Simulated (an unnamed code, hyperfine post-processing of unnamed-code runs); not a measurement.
# Hyperfine shifts in Li2TiMnO4 from spin-polarised DFT

Aim: the shifts that the unpaired electrons of Mn give to the NMR lines of 7Li, 17O and 47Ti in Li2TiMnO4 at 330 K.

Main program and level: unnamed code; DFT, PBEsol+U, plane-wave PAW, default files (PAW set soft_2), collinear spin, scalar-relativistic.

**1. Starting point**

The structure is monoclinic, space group P2/m (No. 10). The conventional cell has a = 5.220 Å, b = 3.008 Å, c = 5.363 Å, α = 90.00°, β = 110.79°, γ = 90.00°. Nearest to Mn lie 6 O at 2.14 to 2.23 Å. Nearest to Ti lie 6 O at 1.94 to 2.02 Å. Nearest to O lie 2 Ti at 2.02 Å and 3 Li at 2.14 to 2.24 Å and 1 Mn at 2.23 Å. Nearest to O lie 1 Ti at 1.94 Å and 2 Mn at 2.14 Å and 3 Li at 2.14 to 2.41 Å. Nearest to Li lie 6 O at 2.14 Å. Nearest to Li lie 6 O at 2.24 to 2.41 Å. Farther neighbours and most contacts between anions are not listed.

As a file:

```cif
data_structure
_symmetry_space_group_name_H-M 'P2/m'
_symmetry_Int_Tables_number 10
_cell_length_a 5.2197
_cell_length_b 3.0075
_cell_length_c 5.3630
_cell_angle_alpha 90.000
_cell_angle_beta 110.793
_cell_angle_gamma 90.000
_cell_volume 78.71
loop_
_atom_site_label
_atom_site_type_symbol
_atom_site_symmetry_multiplicity
_atom_site_Wyckoff_symbol
_atom_site_fract_x
_atom_site_fract_y
_atom_site_fract_z
_atom_site_occupancy
Mn1 Mn 1 g 0.50000 0.00000 0.50000 1
Ti1 Ti 1 e 0.50000 0.50000 0.00000 1
O1 O 2 m 0.73004 0.00000 0.22024 1
O2 O 2 n 0.72173 0.50000 0.77576 1
Li1 Li 1 a 0.00000 0.00000 0.00000 1
Li2 Li 1 f 0.00000 0.50000 0.50000 1
```

The cell is a computed entry of the Materials Project; it need not be the form that is stable at ambient conditions. The run's cell holds 16 atoms, a multiple of the primitive cell, so that one ion can be reversed against another. The atoms were relaxed beforehand at this level of theory at fixed cell, with all moments parallel.

**2. All moments parallel**

The hyperfine field is read from the state with all Mn moments parallel, which stands for the saturated paramagnet. A Hubbard U holds the open shell closer to the ion than the plain functional does, which changes how much spin reaches the ligands.

File input.yaml:

```yaml
crystal:
  lattice:
    - [0.0, -6.01509354, 0.0]
    - [-5.21969155, 0.0, 0.0]
    - [1.90377571, 0.0, -5.01368912]
  atoms:
    - { symbol: Mn, position: [0.0, 0.5, 0.5], spin: 5.0 }
    - { symbol: Mn, position: [0.5, 0.5, 0.5], spin: 5.0 }
    - { symbol: Ti, position: [0.25, 0.5, 0.0] }
    - { symbol: Ti, position: [0.75, 0.5, 0.0] }
    - { symbol: O, position: [0.0, 0.2699571597, 0.7797551538] }
    - { symbol: O, position: [0.5, 0.2699571597, 0.7797551538] }
    - { symbol: O, position: [0.0, 0.7300428403, 0.2202448462] }
    - { symbol: O, position: [0.5, 0.7300428403, 0.2202448462] }
    - { symbol: O, position: [0.25, 0.2782676235, 0.2242373477] }
    - { symbol: O, position: [0.75, 0.2782676235, 0.2242373477] }
    - { symbol: O, position: [0.25, 0.7217323765, 0.7757626523] }
    - { symbol: O, position: [0.75, 0.7217323765, 0.7757626523] }
    - { symbol: Li, position: [0.0, 0.0, 0.0] }
    - { symbol: Li, position: [0.5, 0.0, 0.0] }
    - { symbol: Li, position: [0.25, 0.0, 0.5] }
    - { symbol: Li, position: [0.75, 0.0, 0.5] }
magnetization:
  spin_polarized: true
kpoints:
  mp_grid: { grid: [4, 5, 5] }
scf:
  lower_state_search: "off"
  occupations: { method: fermi_dirac, width: 0.02 }
hamiltonian:
  xc: pbesol
  hubbard: [{ species: Mn, l: d, u_eff: 3.9 }]
output:
  efg:
    contact_densities: true
    quadrupole_moments_barn: { Mn: 0.33, Ti: 0.302, O: -0.02558, Li: -0.0401 }
  forces: false
  write_density: true
  write_potential: true
  elf: true
  volumetric_format: npy
```

The run is started by

```console
$ dft run input.yaml --threads 4 --pin off --max-ram 8192MiB --backend cpu --events-out ev --progress --plain --runs-dir out
```

Numbers of over 12 decimals in the logs are rounded to 6 here.

The log of the run:

```text
[a pick of lines, long numbers rounded; other set-up, energy and force rows are left out]
Functional definition: PBEsol
Crystal: 16 atoms, lattice volume = 157.414 Å³
Basis set: ecut = 420 eV, 3057 PW (Γ)
Symmetry: 8 space group operations
Magnetic group: BNS 10.42 (UNI 49), of the structure as read, at distance tolerance 5.4e-5 Å
k-points: 39 of 100
Functional: x = pbesol(κ = 0.804, μ = 0.123457), c = pbesol(β = 0.046)
SCF iter   1: F=—  HF=-18005.411614 eV  |F-HF|=—  |Δ(HF+E_count)|=         —  Δρ=8.76e-2 (↑7.37e-2 ↓8.76e-2)  dr2=3.69e1  dr2_m=4.64e-1  M=10.000 μB ∫|m|=10.000 μB  β_m=0.30  ethr=3.10e-3  ⟨swp⟩=6.1  Hψ=20069  notcnv=0  defer=126
preconditioner: auto → Resta (q_TF=auto, 2.585 Å⁻¹)  ε∞=6.5  [insulator: Δε(μ)=0.364 eV  Ē_g=10.868 eV  σ=0.020 eV  W_gap=1.00  n_scr=48 (ndim 8)  ℏωp=25.5 eV  f_vac=0.000  D(μ)=0.00/eV (n_scr^D=0)  ε∞_Penn≈6.5]
SCF iter   2: F=—  HF=-17999.083001 eV  |F-HF|=—  |Δ(HF+E_count)|=    6.33e0  Δρ=2.82e-2 (↑2.82e-2 ↓2.24e-2)  dr2=4.32e0  dr2_m=4.07e-2  M=10.000 μB ∫|m|=10.004 μB  β_m=0.30  ethr=3.10e-3  ⟨swp⟩=2.8  Hψ=12560  notcnv=0  defer=941
SCF iter   3: F=—  HF=-17998.337697 eV  |F-HF|=—  |Δ(HF+E_count)|=   7.45e-1  Δρ=1.29e-2 (↑1.29e-2 ↓1.24e-2)  dr2=1.09e0  dr2_m=9.43e-3  M=10.000 μB ∫|m|=10.006 μB  β_m=0.30  ethr=3.10e-3  ⟨swp⟩=3.0  Hψ=11838  notcnv=0  defer=916
SCF iter   4: F=—  HF=-17998.203706 eV  |F-HF|=—  |Δ(HF+E_count)|=   1.34e-1  Δρ=8.45e-3 (↑8.45e-3 ↓6.31e-3)  dr2=2.07e-1  dr2_m=1.40e-2  M=10.000 μB ∫|m|=10.008 μB  β_m=0.30  ethr=9.54e-4  ⟨swp⟩=3.0  Hψ=12408  notcnv=0  defer=877
SCF iter   5: F=—  HF=-17998.255516 eV  |F-HF|=—  |Δ(HF+E_count)|=   5.18e-2  Δρ=3.30e-3 (↑3.30e-3 ↓3.05e-3)  dr2=3.01e-2  dr2_m=6.17e-3  M=10.000 μB ∫|m|=10.010 μB  β_m=0.30  ethr=1.81e-4  ⟨swp⟩=2.6  Hψ=10734  notcnv=0  defer=881
SCF iter   6: F=—  HF=-17998.257687 eV  |F-HF|=—  |Δ(HF+E_count)|=   2.17e-3  Δρ=2.82e-3 (↑2.82e-3 ↓2.09e-3)  dr2=1.75e-2  dr2_m=3.87e-3  M=10.000 μB ∫|m|=10.012 μB  β_m=0.64  ethr=2.64e-5  ⟨swp⟩=2.3  Hψ=6418  notcnv=0  defer=885
SCF iter   7: F=—  HF=-17998.262938 eV  |F-HF|=—  |Δ(HF+E_count)|=   5.25e-3  Δρ=1.35e-3 (↑1.28e-3 ↓1.35e-3)  dr2=1.26e-2  dr2_m=1.38e-4  M=10.000 μB ∫|m|=10.016 μB  β_m=0.54  ethr=1.54e-5  ⟨swp⟩=2.6  Hψ=9722  notcnv=0  defer=885
SCF iter   8: F=—  HF=-17998.261047 eV  |F-HF|=—  |Δ(HF+E_count)|=   1.89e-3  Δρ=3.71e-4 (↑3.71e-4 ↓2.50e-4)  dr2=7.26e-4  dr2_m=2.77e-5  M=10.000 μB ∫|m|=10.017 μB  β_m=0.70  ethr=1.10e-5  ⟨swp⟩=2.4  Hψ=7890  notcnv=0  defer=885
SCF iter   9: F=—  HF=-17998.261161 eV  |F-HF|=—  |Δ(HF+E_count)|=   1.13e-4  Δρ=1.60e-4 (↑1.52e-4 ↓1.60e-4)  dr2=2.61e-4  dr2_m=6.06e-6  M=10.000 μB ∫|m|=10.017 μB  β_m=0.81  ethr=6.37e-7  ⟨swp⟩=2.0  Hψ=7788  notcnv=0  defer=885
SCF iter  10: F=—  HF=-17998.261143 eV  |F-HF|=—  |Δ(HF+E_count)|=   1.79e-5  Δρ=5.87e-5 (↑5.87e-5 ↓4.45e-5)  dr2=2.28e-5  dr2_m=5.71e-7  M=10.000 μB ∫|m|=10.017 μB  β_m=0.90  ethr=2.29e-7  ⟨swp⟩=2.0  Hψ=8574  notcnv=0  defer=885
SCF iter  11: F=—  HF=-17998.261144 eV  |F-HF|=—  |Δ(HF+E_count)|=   1.56e-6  Δρ=4.50e-5 (↑4.39e-5 ↓4.50e-5)  dr2=9.83e-6  dr2_m=4.31e-8  M=10.000 μB ∫|m|=10.017 μB  β_m=0.80  ethr=2.00e-8  ⟨swp⟩=2.0  Hψ=8239  notcnv=0  defer=885
SCF iter  12: F=—  HF=-17998.261143 eV  |F-HF|=—  |Δ(HF+E_count)|=   1.76e-6  Δρ=1.75e-5 (↑1.75e-5 ↓1.48e-5)  dr2=1.51e-6  dr2_m=2.39e-8  M=10.000 μB ∫|m|=10.017 μB  β_m=0.78  ethr=8.62e-9  ⟨swp⟩=2.0  Hψ=8040  notcnv=0  defer=885
SCF iter  13: F=—  HF=-17998.261142 eV  |F-HF|=—  |Δ(HF+E_count)|=   1.35e-7  Δρ=7.49e-6 (↑7.49e-6 ↓3.57e-6)  dr2=1.26e-7  dr2_m=1.84e-8  M=10.000 μB ∫|m|=10.017 μB  β_m=0.83  ethr=1.32e-9  ⟨swp⟩=2.0  Hψ=7476  notcnv=0  defer=885
SCF iter  14: F=-17998.261142 eV  HF=-17998.261142 eV  |F-HF|=4.67e-9  |Δ(HF+E_count)|=   2.66e-9  Δρ=2.04e-6 (↑2.04e-6 ↓1.28e-6)  dr2=1.63e-8  dr2_m=1.00e-9  M=10.000 μB ∫|m|=10.017 μB  ethr=8.77e-11  ⟨swp⟩=9.7  Hψ=21175  notcnv=0
SCF 1 converged in 14 iterations: F = -17998.261142 eV  dr2 = 1.63e-8
SCF converged after 14 iterations
Magnetization: 10.0000 μB (62.0000 up, 52.0000 down)
Absolute magnetization: 10.0172 μB (∫|ρ↑−ρ↓|, with the PAW one-centre terms)
Per-site moments (μB) at R_I (Å): [(4.128261, 0.882094), (4.128261, 0.882094), (0.052983, 0.801341), (0.052983, 0.801341), (0.037724, 0.834367), (0.037724, 0.834367), (0.037724, 0.834367), (0.037724, 0.834367), (0.050266, 0.801341), (0.050266, 0.801341), (0.050266, 0.801341), (0.050266, 0.801341), (0.00519075, 0.881086), (0.00519075, 0.881086), (-0.00085914, 0.922091), (-0.00085914, 0.922091)]
Free energy (F): -17998.261142 eV
Fermi energy:    9.523712 eV
--- PAW observables at the nuclei: V_zz in 10²¹ V/m², potentials from the cell's mean, atoms counted from 1 ---
  atom   1  Mn V_zz =    +4.293894   η = 0.3658   by run symmetry: allowed   C_q = +34.2625 MHz
            electrostatic potential = -3028.698129 V   contact ρ = 87575.835161 e/Å³   contact ρ_s (e/Å³): all electrons -3.902852, valence +5.885368
  atom   2  Mn V_zz =    +4.293894   η = 0.3658   by run symmetry: allowed   C_q = +34.2625 MHz
            electrostatic potential = -3028.698129 V   contact ρ = 87575.835161 e/Å³   contact ρ_s (e/Å³): all electrons -3.902852, valence +5.885368
  atom   3  Ti V_zz =    -5.774623   η = 0.3852   by run symmetry: allowed   C_q = -42.1682 MHz
            electrostatic potential = -2525.600751 V   contact ρ = 56644.555722 e/Å³   contact ρ_s (e/Å³): all electrons +0.059711, valence +0.204207
  atom   4  Ti V_zz =    -5.774623   η = 0.3852   by run symmetry: allowed   C_q = -42.1682 MHz
            electrostatic potential = -2525.600751 V   contact ρ = 56644.555722 e/Å³   contact ρ_s (e/Å³): all electrons +0.059711, valence +0.204207
  atom   5  O  V_zz =    -2.186553   η = 0.1805   by run symmetry: allowed   C_q = +1.3524 MHz
            electrostatic potential = -622.670174 V   contact ρ = 2143.514154 e/Å³   contact ρ_s (e/Å³): all electrons +0.414623, valence +0.473922
  atom   6  O  V_zz =    -2.186553   η = 0.1805   by run symmetry: allowed   C_q = +1.3524 MHz
            electrostatic potential = -622.670174 V   contact ρ = 2143.514154 e/Å³   contact ρ_s (e/Å³): all electrons +0.414623, valence +0.473922
  atom   7  O  V_zz =    -2.186553   η = 0.1805   by run symmetry: allowed   C_q = +1.3524 MHz
            electrostatic potential = -622.670174 V   contact ρ = 2143.514154 e/Å³   contact ρ_s (e/Å³): all electrons +0.414623, valence +0.473922
  atom   8  O  V_zz =    -2.186553   η = 0.1805   by run symmetry: allowed   C_q = +1.3524 MHz
            electrostatic potential = -622.670174 V   contact ρ = 2143.514154 e/Å³   contact ρ_s (e/Å³): all electrons +0.414623, valence +0.473922
  atom   9  O  V_zz =    +1.117495   η = 0.8486   by run symmetry: allowed   C_q = -0.6912 MHz
            electrostatic potential = -623.208184 V   contact ρ = 2143.646138 e/Å³   contact ρ_s (e/Å³): all electrons +0.720303, valence +0.795519
  atom  10  O  V_zz =    +1.117495   η = 0.8486   by run symmetry: allowed   C_q = -0.6912 MHz
            electrostatic potential = -623.208184 V   contact ρ = 2143.646138 e/Å³   contact ρ_s (e/Å³): all electrons +0.720303, valence +0.795519
  atom  11  O  V_zz =    +1.117495   η = 0.8486   by run symmetry: allowed   C_q = -0.6912 MHz
            electrostatic potential = -623.208184 V   contact ρ = 2143.646138 e/Å³   contact ρ_s (e/Å³): all electrons +0.720303, valence +0.795519
  atom  12  O  V_zz =    +1.117495   η = 0.8486   by run symmetry: allowed   C_q = -0.6912 MHz
            electrostatic potential = -623.208184 V   contact ρ = 2143.646138 e/Å³   contact ρ_s (e/Å³): all electrons +0.720303, valence +0.795519
  atom  13  Li V_zz =    +0.044758   η = 0.8324   by run symmetry: allowed   C_q = -0.0434 MHz
            electrostatic potential = -171.302612 V   contact ρ = 92.918748 e/Å³   contact ρ_s (e/Å³): all electrons +0.026597, valence +0.026642
  atom  14  Li V_zz =    +0.044758   η = 0.8324   by run symmetry: allowed   C_q = -0.0434 MHz
            electrostatic potential = -171.302612 V   contact ρ = 92.918748 e/Å³   contact ρ_s (e/Å³): all electrons +0.026597, valence +0.026642
  atom  15  Li V_zz =    +0.083935   η = 0.3662   by run symmetry: allowed   C_q = -0.0814 MHz
            electrostatic potential = -169.908240 V   contact ρ = 92.826286 e/Å³   contact ρ_s (e/Å³): all electrons -0.006262, valence -0.006240
  atom  16  Li V_zz =    +0.083935   η = 0.3662   by run symmetry: allowed   C_q = -0.0814 MHz
            electrostatic potential = -169.908240 V   contact ρ = 92.826286 e/Å³   contact ρ_s (e/Å³): all electrons -0.006262, valence -0.006240
--- Band table (eV; the first three rows and the last of 78) ---
  k-point 0 ↑: bands = ["-71.2682", "-71.2639", "-48.6858", "-48.6522", "-40.2342", "-40.2290", "-40.1867", "-40.1286", "-40.1078", "-40.1003", "-35.8489", "-35.8397", "-34.5716", "-34.5616", "-25.2704", "-25.1182", "-25.0387", "-25.0261", "-24.9917", "-24.9045", "-9.8651", "-9.0117", "-8.8324", "-8.8199", "-8.7138", "-8.7041", "-8.3247", "-8.2726", "2.2559", "2.5686", "3.0619", "3.2464", "3.3924", "3.3999", "3.5994" [...]
  k-point 1 ↑: bands = ["-71.2682", "-71.2639", "-48.6855", "-48.6527", "-40.2342", "-40.2290", "-40.1867", "-40.1286", "-40.1077", "-40.1003", "-35.8489", "-35.8397", "-34.5715", "-34.5615", "-25.2698", "-25.1187", "-25.0381", "-25.0268", "-24.9914", "-24.9046", "-9.7946", "-9.0790", "-8.8316", "-8.7478", "-8.7394", "-8.7380", "-8.3967", "-8.2326", "2.4920", "2.6849", "2.7412", "3.0331", "3.4216", "3.4317", "3.6691" [...]
  k-point 2 ↑: bands = ["-71.2682", "-71.2639", "-48.6849", "-48.6534", "-40.2341", "-40.2290", "-40.1868", "-40.1286", "-40.1075", "-40.1003", "-35.8489", "-35.8397", "-34.5713", "-34.5613", "-25.2688", "-25.1197", "-25.0371", "-25.0279", "-24.9908", "-24.9047", "-9.6503", "-9.1484", "-8.9263", "-8.7874", "-8.6794", "-8.6705", "-8.5443", "-8.1766", "2.3261", "2.7598", "3.0198", "3.0857", "3.4566", "3.5894", "3.5904" [...]
  k-point 38 ↓: bands = ["-66.3560", "-66.3560", "-48.5963", "-48.5963", "-35.8467", "-35.8467", "-35.4286", "-35.4286", "-35.3452", "-35.3452", "-35.2647", "-35.2647", "-34.5593", "-34.5593", "-25.0317", "-25.0317", "-25.0120", "-25.0120", "-24.9168", "-24.9168", "-9.1907", "-9.1907", "-8.8089", "-8.8089", "-8.5272", "-8.5272", "-8.2200", "-8.2200", "3.5490", "3.5490", "3.7602", "3.7602", "3.8771", "3.8771", "4.2993 [...]
Occupation matrices written to <dir>
```

Run time: 23 s. Hardware: 4 threads of AMD EPYC 7R32 (Zen 2), shared host; peak memory 1.3 GiB.

The cell holds 10.00 μB on 2 Mn, so S = 2.50. The contact field is B = (2μ₀/3) μB ρ_s, 7.769 T for 1 e/Å³, and A_iso = γB/(2πS) sums over all ions. The valence part leaves out the polarisation of the shells that the files keep in the core (H has none; for Li and Na most or all inner electrons count as valence):

| site | atom | atoms in cell | links to Mn | field (T) | valence part (T) | A_iso (MHz) |
| --- | --- | --- | --- | --- | --- | --- |
| Li(1) | 13 | 2 | 8 Mn through links of 89° (4) and 167 to 172° (6) | 0.207 | 0.207 | 1.37 |
| Li(2) | 15 | 2 | 4 Mn through links of 83 to 85° (8) | -0.0487 | -0.0485 | -0.322 |
| O(1) | 5 | 4 | bonded to 1 Mn at 2.23 Å | 3.22 | 3.68 | -7.44 |
| O(2) | 9 | 4 | bonded to 2 Mn at 2.14 Å | 5.60 | 6.18 | -12.9 |
| Ti | 3 | 2 | 4 Mn through links of 92 to 98° (8) | 0.464 | 1.59 | -0.446 |

Spin density in the bc plane at fractional x = 0.000, with atoms of Mn and O and Li within 0.2 Å of it.

Ten even steps from '0' (0.0 e/Å³) to '9' (7.2 e/Å³), each cell a mean:
```
00000000000000
00000000000000
00000000000000
00000000000000
00000000000000
00000014200000
00000169400000
00000166100000
00000011000000
00000000000000
00000000000000
00000000000000
00000000000000
00000000000000
```
Columns run along b (5.2 Å), rows up along c (5.4 Å). Atoms in or near the plane, at fractional coordinates: Mn at (0.50, 0.50), O at (0.27, 0.78), O at (0.73, 0.22), Li at (0.00, 0.00).

**3. Spin flips**

Above the ordering point the moments are not free: their couplings set the Weiss constant, which scales every shift. Reversing one ion measures these couplings, and shows at once how much of each shift that ion sends.

input.yaml: that of step 2 with these lines changed.

```diff
@@ -6,4 +6,4 @@
   atoms:
-    - { symbol: Mn, position: [0.0, 0.5, 0.5], spin: 5.0 }
-    - { symbol: Mn, position: [0.5, 0.5, 0.5], spin: 5.0 }
+    - { symbol: Mn, position: [0.0, 0.5, 0.5], spin: -4.1 }
+    - { symbol: Mn, position: [0.5, 0.5, 0.5], spin: 4.1 }
     - { symbol: Ti, position: [0.25, 0.5, 0.0] }
@@ -37,5 +37 @@
   forces: false
-  write_density: true
-  write_potential: true
-  elf: true
-  volumetric_format: npy
```

The log of the run:

```text
[a pick of lines, long numbers rounded; other set-up, energy and force rows are left out]
[...]
atom   1  Mn V_zz =    +4.175402   η = 0.3848   by run symmetry: allowed   C_q = +33.3171 MHz
[...]
atom   2  Mn V_zz =    +4.175350   η = 0.3848   by run symmetry: allowed   C_q = +33.3166 MHz
[...]
atom   3  Ti V_zz =    -5.783360   η = 0.3870   by run symmetry: allowed   C_q = -42.2320 MHz
[...]
atom   4  Ti V_zz =    -5.783360   η = 0.3870   by run symmetry: allowed   C_q = -42.2320 MHz
[...]
atom   5  O  V_zz =    -2.157805   η = 0.1877   by run symmetry: allowed   C_q = +1.3346 MHz
[...]
atom   6  O  V_zz =    -2.157769   η = 0.1878   by run symmetry: allowed   C_q = +1.3346 MHz
[...]
atom   7  O  V_zz =    -2.157805   η = 0.1877   by run symmetry: allowed   C_q = +1.3346 MHz
[...]
atom   8  O  V_zz =    -2.157769   η = 0.1878   by run symmetry: allowed   C_q = +1.3346 MHz
[...]
atom   9  O  V_zz =    +1.079078   η = 0.9983   by run symmetry: allowed   C_q = -0.6674 MHz
[...]
atom  10  O  V_zz =    +1.079078   η = 0.9983   by run symmetry: allowed   C_q = -0.6674 MHz
[...]
atom  11  O  V_zz =    +1.079078   η = 0.9983   by run symmetry: allowed   C_q = -0.6674 MHz
[...]
atom  12  O  V_zz =    +1.079078   η = 0.9983   by run symmetry: allowed   C_q = -0.6674 MHz
[...]
atom  13  Li V_zz =    +0.044712   η = 0.8216   by run symmetry: allowed   C_q = -0.0434 MHz
[...]
atom  14  Li V_zz =    +0.044710   η = 0.8217   by run symmetry: allowed   C_q = -0.0434 MHz
[...]
atom  15  Li V_zz =    +0.084324   η = 0.3627   by run symmetry: allowed   C_q = -0.0818 MHz
[...]
atom  16  Li V_zz =    +0.084324   η = 0.3627   by run symmetry: allowed   C_q = -0.0818 MHz
[...]
Occupation matrices written to <dir>
```

It took 18 s on 4 threads; peak memory 1.3 GiB; 68 s of CPU time.

The parallel state has -17998.2611 eV at zero smearing. Each flip reverses one ion with all its periodic images. It gives an energy and, by half the change of the contact field, the share of that set of ions in each shift at 330 K (ppm; atoms of one site can get unlike shares):

| atom reversed | energy (eV) | change (meV) | Li(1) | Li(2) | O(1) | O(2) | Ti |
| --- | --- | --- | --- | --- | --- | --- | --- |
| Mn1 | -17998.3140 | -52.8 | 357 / 624 | -116 | 607 / 14700 | 13300 | 1100 |

In mean-field theory Θ = ΔE (S + 1) / (6 S k_B): Θ = -143 K. Couplings between an ion and its own images are missing, but in this cell they lie beyond the nearest magnetic neighbours. Θ = 0 is used for the shifts.

**4. Cost against result**

Spin transfer to the ligands hangs on how far the functional delocalises the open shell, so other levels show how much the fields depend on it.

Contact fields (T) with all moments parallel; times on 4 threads of AMD EPYC 7R32 (Zen 2), shared host. Each level takes the cutoff that its files ask for.

| level | moment (μB) | time | Li(1) | Li(2) | O(1) | O(2) | Ti |
| --- | --- | --- | --- | --- | --- | --- | --- |
| PBEsol +U Mn 3.9 eV | 10.00 | 23 s | 0.207 | -0.0487 | 3.22 | 5.60 | 0.464 |
| r2SCAN +U Mn 2.5 eV | 10.00 | 40 s | 0.183 | -0.0906 | 3.79 | 6.81 | 0.0760 |
| LDA +U Mn 3 eV | 10.00 | 23 s | 0.203 | -0.0641 | 3.14 | 5.40 | 0.586 |

**5. From fields to shifts**

The shift is δ = B · g μB (S + 1) / (3 k_B (T − Θ)) with g = 2; at 330 K and Θ = 0 K one tesla gives 4749 ppm. The anisotropy is a sum over point dipoles on the Mn ions, scaled alike; on atoms bound to Mn, spin in their own p shell adds an anisotropy that this leaves out.

| site | nucleus | δ_iso (ppm) | with the calculated Θ | reduced anisotropy (ppm) | asymmetry |
| --- | --- | --- | --- | --- | --- |
| Li(1) | 7Li | 981 | 685 | 2770 | 0.03 |
| Li(2) | 7Li | -231 | -161 | 3380 | 0.65 |
| O(1) | 17O | 15300 | 10700 | 3770 | 0.02 |
| O(2) | 17O | 26600 | 18500 | -4300 | 0.04 |
| Ti | 47Ti | 2200 | 1540 | 3200 | 0.57 |

The reduced anisotropy is δ_zz − δ_iso, with zz the principal value farthest from δ_iso. The Weiss constant adds its own doubt: exchange couplings from semilocal functionals with a U can miss even their sign, and a Θ lower by 100 K would lower every shift by 23 %.

(Part 1 of 2 ends here.)

[Logs are printed without paths, hosts, clocks, repeated set-up lines and the standing remarks that a program may print on its own settings, such as how far it seeks lower states.]

[Hosts, paths, dates, database ids (printed as entryN), source tags and the programs' standing remarks are cut or masked in the printed files.]
